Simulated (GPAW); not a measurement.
# CuCl (Nantokite): G0W0 with GPAW, start to end

How does a plane-wave GW calculation on CuCl (Nantokite) run from the first input to the gap?

Method: PBE and many-body steps on it, plane waves, in GPAW 26.7.0.

This is a report of a sequence of runs, with most program output left out.

The database entry behind the starting cell differs from later determinations by our own check (0.1 to 0.3 % short, probably kX units), so it need not match the best structure at ambient conditions.

### 1. The starting structure

Symmetry: F-43m, No. 216, cubic system. The conventional cell has a = 5.406 Å, b = 5.406 Å, c = 5.406 Å, α = 90.00°, β = 90.00°, γ = 90.00°. Nearest to Cu lie 4 Cl at 2.34 Å. Cl has 4 Cu at 2.34 Å nearest. Farther neighbours and most contacts between anions are not listed.

The cell and positions come from the Crystallography Open Database and are kept as given unless a step says otherwise.

### 2. Ground state

This step: GPAW 26.7.0; DFT, PBE, plane waves, PAW.

The ground-state density comes first.

run.py reads:

```python
import json
import numpy as np
from gpaw.mpi import world
from ase import Atoms
from gpaw import GPAW, PW, FermiDirac

atoms = Atoms(['Cu', 'Cl'],
    cell=[[0.0000000000, 2.7028500000, 2.7028500000],
      [2.7028500000, 0.0000000000, 2.7028500000],
      [2.7028500000, 2.7028500000, 0.0000000000]],
    scaled_positions=[[0.0000000000, 0.0000000000, 0.0000000000],
      [0.2500000000, 0.2500000000, 0.2500000000]],
    pbc=(True, True, True))
calc = GPAW(mode=PW(600),
    xc='PBE',
    kpts={'size': (8, 8, 8), 'gamma': True},
    occupations=FermiDirac(0.001),
    nbands=-7,
    convergence={'density': 1e-6, 'bands': -3},
    maxiter=100,
    txt='gs.txt')
atoms.calc = calc
res = {'energy': atoms.get_potential_energy()}
kpts = calc.get_ibz_k_points()
res['kpts'] = kpts
res['eigenvalues'] = [calc.get_eigenvalues(kpt=k) for k in range(len(kpts))]
res['n_electrons'] = calc.get_number_of_electrons()
calc.write('gs.gpw')

if world.rank == 0:
    with open('result.json', 'w') as f:
        json.dump(res, f, default=lambda x: x.tolist())
```

Run with:

```
> mpirun -n 8 gpaw python run.py
```

The job ended after 6.8 s (8 MPI ranks of Intel Xeon Platinum 8488C (Sapphire Rapids), shared host; peak memory 1.3 GiB; 52 s of CPU time).

Numbers from this step:

| Quantity | Value |
| --- | --- |
| total energy | -6.248 eV |
| gap | 0.5426 eV |
| k of the valence top | 0, 0, 0 |
| k of the conduction bottom | 0, 0, 0 |
| least direct gap | 0.5426 eV |

The gap is direct, at Γ.

### 3. Bands along the symmetry lines

Levels along a band path, at the cheap level, show where the edges lie and whether the meshes to come will hold them.

run.py reads:

```python
import json
import numpy as np
from gpaw.mpi import world
from gpaw import GPAW

path = [[0.000000, 0.000000, 0.000000],
    [-0.062500, -0.062500, 0.000000],
    [-0.125000, -0.125000, 0.000000],
    [-0.187500, -0.187500, 0.000000],
    [-0.250000, -0.250000, 0.000000],
    [-0.312500, -0.312500, 0.000000],
    [-0.375000, -0.375000, 0.000000],
    [-0.437500, -0.437500, 0.000000],
    [-0.500000, -0.500000, 0.000000],
    [-0.484375, -0.484375, 0.031250],
    [-0.468750, -0.468750, 0.062500],
    [-0.453125, -0.453125, 0.093750],
    [-0.437500, -0.437500, 0.125000],
    [-0.421875, -0.421875, 0.156250],
    [-0.406250, -0.406250, 0.187500],
    [-0.390625, -0.390625, 0.218750],
    [-0.375000, -0.375000, 0.250000],
    [-0.375000, 0.000000, 0.375000],
    [-0.328125, 0.000000, 0.328125],
    [-0.281250, 0.000000, 0.281250],
    [-0.234375, 0.000000, 0.234375],
    [-0.187500, 0.000000, 0.187500],
    [-0.140625, 0.000000, 0.140625],
    [-0.093750, 0.000000, 0.093750],
    [-0.046875, 0.000000, 0.046875],
    [0.000000, 0.000000, 0.000000],
    [0.000000, 0.000000, 0.062500],
    [0.000000, 0.000000, 0.125000],
    [0.000000, 0.000000, 0.187500],
    [0.000000, 0.000000, 0.250000],
    [0.000000, 0.000000, 0.312500],
    [0.000000, 0.000000, 0.375000],
    [0.000000, 0.000000, 0.437500],
    [-0.000000, -0.000000, 0.500000],
    [-0.062500, -0.031250, 0.468750],
    [-0.125000, -0.062500, 0.437500],
    [-0.187500, -0.093750, 0.406250],
    [-0.250000, -0.125000, 0.375000],
    [-0.312500, -0.156250, 0.343750],
    [-0.375000, -0.187500, 0.312500],
    [-0.437500, -0.218750, 0.281250],
    [-0.500000, -0.250000, 0.250000],
    [-0.500000, -0.281250, 0.218750],
    [-0.500000, -0.312500, 0.187500],
    [-0.500000, -0.343750, 0.156250],
    [-0.500000, -0.375000, 0.125000],
    [-0.500000, -0.406250, 0.093750],
    [-0.500000, -0.437500, 0.062500],
    [-0.500000, -0.468750, 0.031250],
    [-0.500000, -0.500000, 0.000000]]
calc = GPAW('gs.gpw').fixed_density(kpts=path,
    symmetry='off',
    nbands=19,
    convergence={'bands': 15},
    txt='bands.txt')
res = {}
kpts = calc.get_ibz_k_points()
res['kpts'] = kpts
res['eigenvalues'] = [calc.get_eigenvalues(kpt=k) for k in range(len(kpts))]
res['n_electrons'] = calc.get_number_of_electrons()

if world.rank == 0:
    with open('result.json', 'w') as f:
        json.dump(res, f, default=lambda x: x.tolist())
```

Run with:

```
> mpirun -n 8 gpaw python run.py
```

The job ended after 5.9 s (8 MPI ranks; peak memory 1.4 GiB).

This step gave:

```yaml
gap: 0.5426 eV
k_of_the_valence_top: 0, 0, 0
k_of_the_conduction_bottom: 0, 0, 0
least_direct_gap: 0.5426 eV
```

The gap is 0.543 eV, as in the run before at this level.

Electronic bands along the path, in eV, zero at the top of the highest filled band:

```csv
point,band 6,band 7,band 8,band 9,band 10,band 11,band 12,band 13
Γ,-1.50,0.00,0.00,0.00,0.54,6.65,6.65,6.65
halfway,-1.41,-0.64,-0.61,-0.61,2.82,4.96,8.16,8.16
X,-1.39,-1.31,-1.11,-1.11,3.43,4.45,8.77,10.97
halfway,-1.43,-1.35,-1.05,-1.04,3.71,4.64,8.54,10.19
U,-1.43,-1.35,-1.03,-0.88,4.20,5.11,8.05,9.15
jump to K,-1.43,-1.35,-1.03,-0.88,4.20,5.11,8.05,9.15
halfway,-1.44,-0.92,-0.73,-0.26,3.00,5.92,6.69,7.45
Γ,-1.50,0.00,0.00,0.00,0.54,6.65,6.65,6.65
halfway,-1.51,-0.84,-0.26,-0.26,2.20,6.01,7.15,7.15
L,-1.43,-1.37,-0.57,-0.57,2.89,6.81,7.09,7.09
halfway,-1.47,-1.32,-0.91,-0.69,4.14,5.58,6.99,8.23
W,-1.59,-1.33,-1.12,-0.79,5.05,5.21,7.40,7.78
halfway,-1.52,-1.33,-1.12,-0.91,4.05,4.79,8.31,9.08
X,-1.39,-1.31,-1.11,-1.11,3.43,4.45,8.77,10.97
```

### 4. Empty states on the mesh, 6×6×6 mesh, 217 bands

The sums over transitions need many empty states on a uniform mesh; this step solves for them.

run.py reads:

```python
import json
import numpy as np
from gpaw.mpi import world
from gpaw import GPAW

calc = GPAW('gs.gpw').fixed_density(kpts={'size': (6, 6, 6), 'gamma': True},
    parallel={'domain': 1, 'band': 1},
    txt='nscf.txt')
calc.diagonalize_full_hamiltonian(nbands=217)
calc.write('full.gpw', mode='all')
res = {}
kpts = calc.get_ibz_k_points()
res['kpts'] = kpts
res['eigenvalues'] = [calc.get_eigenvalues(kpt=k) for k in range(len(kpts))]
res['n_electrons'] = calc.get_number_of_electrons()

if world.rank == 0:
    with open('result.json', 'w') as f:
        json.dump(res, f, default=lambda x: x.tolist())
```

Run with:

```
> mpirun -n 8 gpaw python run.py
```

Run time: 8.2 s. Hardware: 8 MPI ranks; peak memory 2.1 GiB; 63 s of CPU time.

This step gave:

```
gap                                                           : 0.5426 eV
k of the valence top                                          : 0, 0, 0
k of the conduction bottom                                    : 0, 0, 0
least direct gap                                              : 0.5426 eV
k points computed                                             : 16
lowest point of the top converged band, above the valence top : 165.5594 eV
```

On this mesh the gap is 0.543 eV.

### 5. Screening and self-energy, 6×6×6 mesh, 207 bands, screening to 175 eV

G0W0 replaces the xc potential by the self-energy, built once from these orbitals. Only a window of levels is corrected, while the sums run over the empty bands that the input names.

This step: G0W0 on PBE, plane waves, PAW.

run.py reads:

```python
import json
import numpy as np
from gpaw.mpi import world
from gpaw.response.g0w0 import G0W0

gw = G0W0('full.gpw',
    filename='gw',
    kpts=[0],
    bands=(7, 11),
    ecut=175,
    nbands=207,
    integrate_gamma='WS',
    ppa=True)
gw.calculate()
res = {mode: {k: v for k, v in r.items() if k != 'sigma_eskwn'}
       for mode, r in gw.all_results.items()}

if world.rank == 0:
    with open('result.json', 'w') as f:
        json.dump(res, f, default=lambda x: x.tolist())
```

Run with:

```
> mpirun -n 8 gpaw python run.py
```

Run time: 3 min. Hardware: 8 MPI ranks; peak memory 2.7 GiB; 24 min of CPU time.

Numbers from this step:

```
G0W0 gap on the points computed              : 1.517 eV
least direct G0W0 gap on the computed points : 1.517 eV
Z at the valence top                         : 0.7304
Z at the conduction bottom                   : 0.8193
starting gap on the mesh                     : 0.5426 eV
k of the valence top                         : 0, 0, 0
k of the conduction bottom                   : 0, 0, 0
```

The gap on the mesh goes from 0.54 eV to 1.52 eV, a correction of +0.97 eV.

Limits: finite bands, cutoff and mesh; d shell near the gap, gap tends to lie low; coarse k mesh. v1 is the top filled band, c1 the lowest empty one. Levels before and after the correction, in eV, zero at the valence-band top of each column:

```csv
,conduction bottom,valence top
Kohn-Sham,0.54,0.00
G0W0,1.52,0.00
```

```csv
,level,energy (eV)
Kohn-Sham,Γ v2-v1,0.000
Kohn-Sham,Γ c1,0.543
Kohn-Sham,Γ c2,6.648
G0W0,Γ v2-v1,0.000
G0W0,Γ c1,1.517
G0W0,Γ c2,7.972
```

### 6. Where the time went

Times are wall times on 8 MPI ranks of Intel Xeon Platinum 8488C (Sapphire Rapids), shared host, good to a factor of about two.

```csv
step,time,share,memory (GiB)
ground state,6.8 s,3 %,1.3
bands along the symmetry lines,5.9 s,3 %,1.4
empty states on the mesh,8.2 s,4 %,2.1
screening and self-energy,3 min,90 %,2.7
```

### 7. Results

| Item | Value |
| --- | --- |
| PBE gap | 0.54 eV, direct |
| G0W0 gap on the mesh | 1.52 eV |
| GW settings | 6×6×6 mesh, 207 bands, screening to 175 eV, Godby-Needs plasmon pole |
| known limits | not at the basis limit; d shell near the gap, gap tends to lie low; coarse k mesh |

What this shows: G0W0 moves the gap on the mesh from 0.54 eV to 1.52 eV (+0.97 eV), with Z of 0.73 and 0.82 at the edges. Only 1 of the mesh's irreducible points was corrected, so a valley elsewhere could overtake. The dearest step here is «screening and self-energy». Bands and cutoff are finite, so the gap is not at the basis limit. The miss can reach some tenths of an eV and take either sign; the mesh is an error of its own. These stock PAW sets were not made for GW. In the G0W0 run levels were corrected at 1 k point alone, so a gap called «on the mesh» is the least over those, and an edge elsewhere would be missed. The 6×6×6 mesh is coarse for this cell, which bears on the long-range parts of exchange and screening. A d shell, filled or nearly so, lies near the gap. One-shot GW converges very slowly in bands there, not always from below, and on a semilocal start the gap tends to come out low; starts rich in exact exchange can overshoot instead.

[Paths, hosts, dates, memory and timing lines, banners, echoed tables and standing remarks are left out of the program output.]

[Logs are printed without paths, hosts, clocks, repeated set-up lines and the standing remarks that a program may print on its own settings, such as how far it seeks lower states.]

[Runs of the session that timed out or met a known fault of the program may be left out.]

[Hosts, paths, dates, database ids (printed as entryN), source tags and the programs' standing remarks are cut or masked in the printed files.]
